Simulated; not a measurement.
**Moving the knobs of a GW run on Mg2Si (Fm-3m)**

A base run on Mg2Si (Fm-3m), then changed inputs.

Calculated with an electronic-structure code; G0W0 on PBE, plane waves, PAW; PAW set soft_1.

This is a report of a sequence of runs, with most program output left out.

### Step 1. Set-up

Symmetry: Fm-3m, No. 225, cubic system. Conventional cell: a = 6.350 Å, b = 6.350 Å, c = 6.350 Å, α = 90.00°, β = 90.00°, γ = 90.00°. Nearest to Mg lie 4 Si at 2.75 Å. Si has 8 Mg at 2.75 Å nearest. Farther neighbours are not listed.

The cell and positions come from the Crystallography Open Database and are kept as given unless a step says otherwise.

### Step 2. The base run: 4×4×4 mesh, 67 empty bands, screening to 60 eV, PAW set soft_1 files

G0W0 replaces the xc potential by the self-energy, built once from these orbitals. Only a window of levels is corrected, while the sums run over the empty bands that the input names. This step takes PAW set soft_1 files.

Input file input.yaml:

```yaml
crystal:
  lattice:
    - [0.0, 3.175, 3.175]
    - [3.175, 0.0, 3.175]
    - [3.175, 3.175, 0.0]
  atoms:
    - { symbol: Mg, position: [0.25, 0.25, 0.25] }
    - { symbol: Mg, position: [0.75, 0.75, 0.75] }
    - { symbol: Si, position: [0.0, 0.0, 0.0] }
kpoints:
  mp_grid: { grid: [4, 4, 4] }
hamiltonian:
  xc: pbe
  pseudopotentials: { kind: paw, paw: { folder: soft_1 } }
scf:
  occupations: { method: fixed }
gw:
  n_empty_bands: 67
  ecut_chi: 60
  qp_bands: [v2, c2]
  qp_kpoints: band_edges
  screening: { model: contour_deformation }
```

On the command line:

```sh
dft run input.yaml --threads 3 --pin off --max-ram 92160MiB --backend cuda --events-out ev --progress --plain --runs-dir out --devices 1 --max-vram 13GiB
```

The job ended after 9.7 s (1 × NVIDIA H100 80GB HBM3 (shared by 6 runs) with 3 threads of AMD EPYC 7R13 (Zen 3), shared host; peak memory 0.98 GiB; 7.4 s of CPU time).

Numbers from this step:

| Property | Result |
| --- | --- |
| bands summed | 79 |
| RPA ε∞ on this mesh (eigenvalues) | 28.21, 28.21, 28.21 |
| plane waves in the screening matrix | 65 |
| q-points in the mesh | 64 |
| G0W0 gap on the mesh | 0.3732 eV |
| k of the valence top | 0, 0, 0 |
| k of the conduction bottom | 0, -0.5, -0.5 |
| starting gap on the mesh | 0.1733 eV |
| Z at the valence top | 0.7431 |
| Z at the conduction bottom | 0.7644 |
| least direct G0W0 gap on the computed points | 2.319 eV |

The gap on the mesh goes from 0.17 eV to 0.37 eV, a correction of +0.20 eV. Between the two edge states, bare exchange in place of the xc potential would open the gap by 4.59 eV, and correlation takes back 4.39 eV.

### Step 3. Variant: fewer bands

input.yaml, as its differences from that of step 2:

```diff
@@ -17,4 +17,4 @@
 gw:
-  n_empty_bands: 67
-  ecut_chi: 60
+  n_empty_bands: 48
+  ecut_chi: 100
   qp_bands: [v2, c2]
```

Elapsed: 7.5 s, on 1 × NVIDIA H100 80GB HBM3 (shared by 6 runs) with 3 threads; peak memory 0.97 GiB; 4.8 s of CPU time.

Against the base:

| setting | base | variant |
| --- | --- | --- |
| empty bands | 67 | 48 |
| screening cutoff (eV) | 60 | 100 |

| quantity | variant | base |
| --- | --- | --- |
| starting gap on the mesh | 0.173 | 0.173 |
| G0W0 gap on the mesh | 0.385 | 0.373 |
| least direct G0W0 gap on the computed points | 2.312 | 2.319 |
| Z at the valence top | 0.742 | 0.743 |
| Z at the conduction bottom | 0.764 | 0.764 |

### Step 4. Variant: no symmetry

input.yaml, as its differences from that of step 3:

```diff
@@ -9,2 +9,3 @@
     - { symbol: Si, position: [0.0, 0.0, 0.0] }
+  symmetry: { detect: false }
 kpoints:
@@ -17,4 +18,4 @@
 gw:
-  n_empty_bands: 48
-  ecut_chi: 100
+  n_empty_bands: 67
+  ecut_chi: 60
   qp_bands: [v2, c2]
```

Wall time 14 s (1 × NVIDIA H100 80GB HBM3 (shared by 6 runs) with 3 threads); peak memory 1 GiB; 19 s of CPU time.

The G0W0 gap on the mesh is 0.373 eV.

Against the base:

| setting | base | variant |
| --- | --- | --- |
| symmetry detection | - | false |

| quantity | variant | base |
| --- | --- | --- |
| starting gap on the mesh | 0.173 | 0.173 |
| G0W0 gap on the mesh | 0.373 | 0.373 |
| least direct G0W0 gap on the computed points | 2.319 | 2.319 |
| Z at the valence top | 0.743 | 0.743 |
| Z at the conduction bottom | 0.764 | 0.764 |

### Step 5. What came out

```yaml
base: 0.37 eV, 9.7 s
fewer_bands: 0.39 eV, 7.5 s
no_symmetry: 0.37 eV, 14 s
```

**Reading.** Fewer bands: the gap moves by +0.01 eV; such settings are too crude to quote. The variant differs from the base in empty bands and screening cutoff together, so the change can't be laid to one of them. No symmetry: the gap moves by +0.0001 eV. Symmetry itself changes the cost, not the physics. All runs here use a coarse mesh and modest cutoffs; they test settings and are not final values. The 4×4×4 mesh is coarse for this cell (its supercell is 18 Å along the shortest edge). The RPA ε∞ on it, from the PBE start, is 28.21; such meshes misread the long-range screening, most where the gap is narrow. The RPA ε∞ on this mesh reaches over 25; with a narrow direct gap a coarse mesh can overstate it, and the correction is then too small.

[Paths, hosts, dates, memory and timing lines, banners, echoed tables and standing remarks are left out of the program output.]

[Logs are printed without paths, hosts, clocks, repeated set-up lines and the standing remarks that a program may print on its own settings, such as how far it seeks lower states.]

[Runs of the session that timed out or met a known fault of the program may be left out.]

[Cells called generated may have been cut or substituted from an entry of the Crystallography Open Database or the Materials Project.]

[Hosts, paths, dates, database ids (printed as entryN), source tags and the programs' standing remarks are cut or masked in the printed files.]
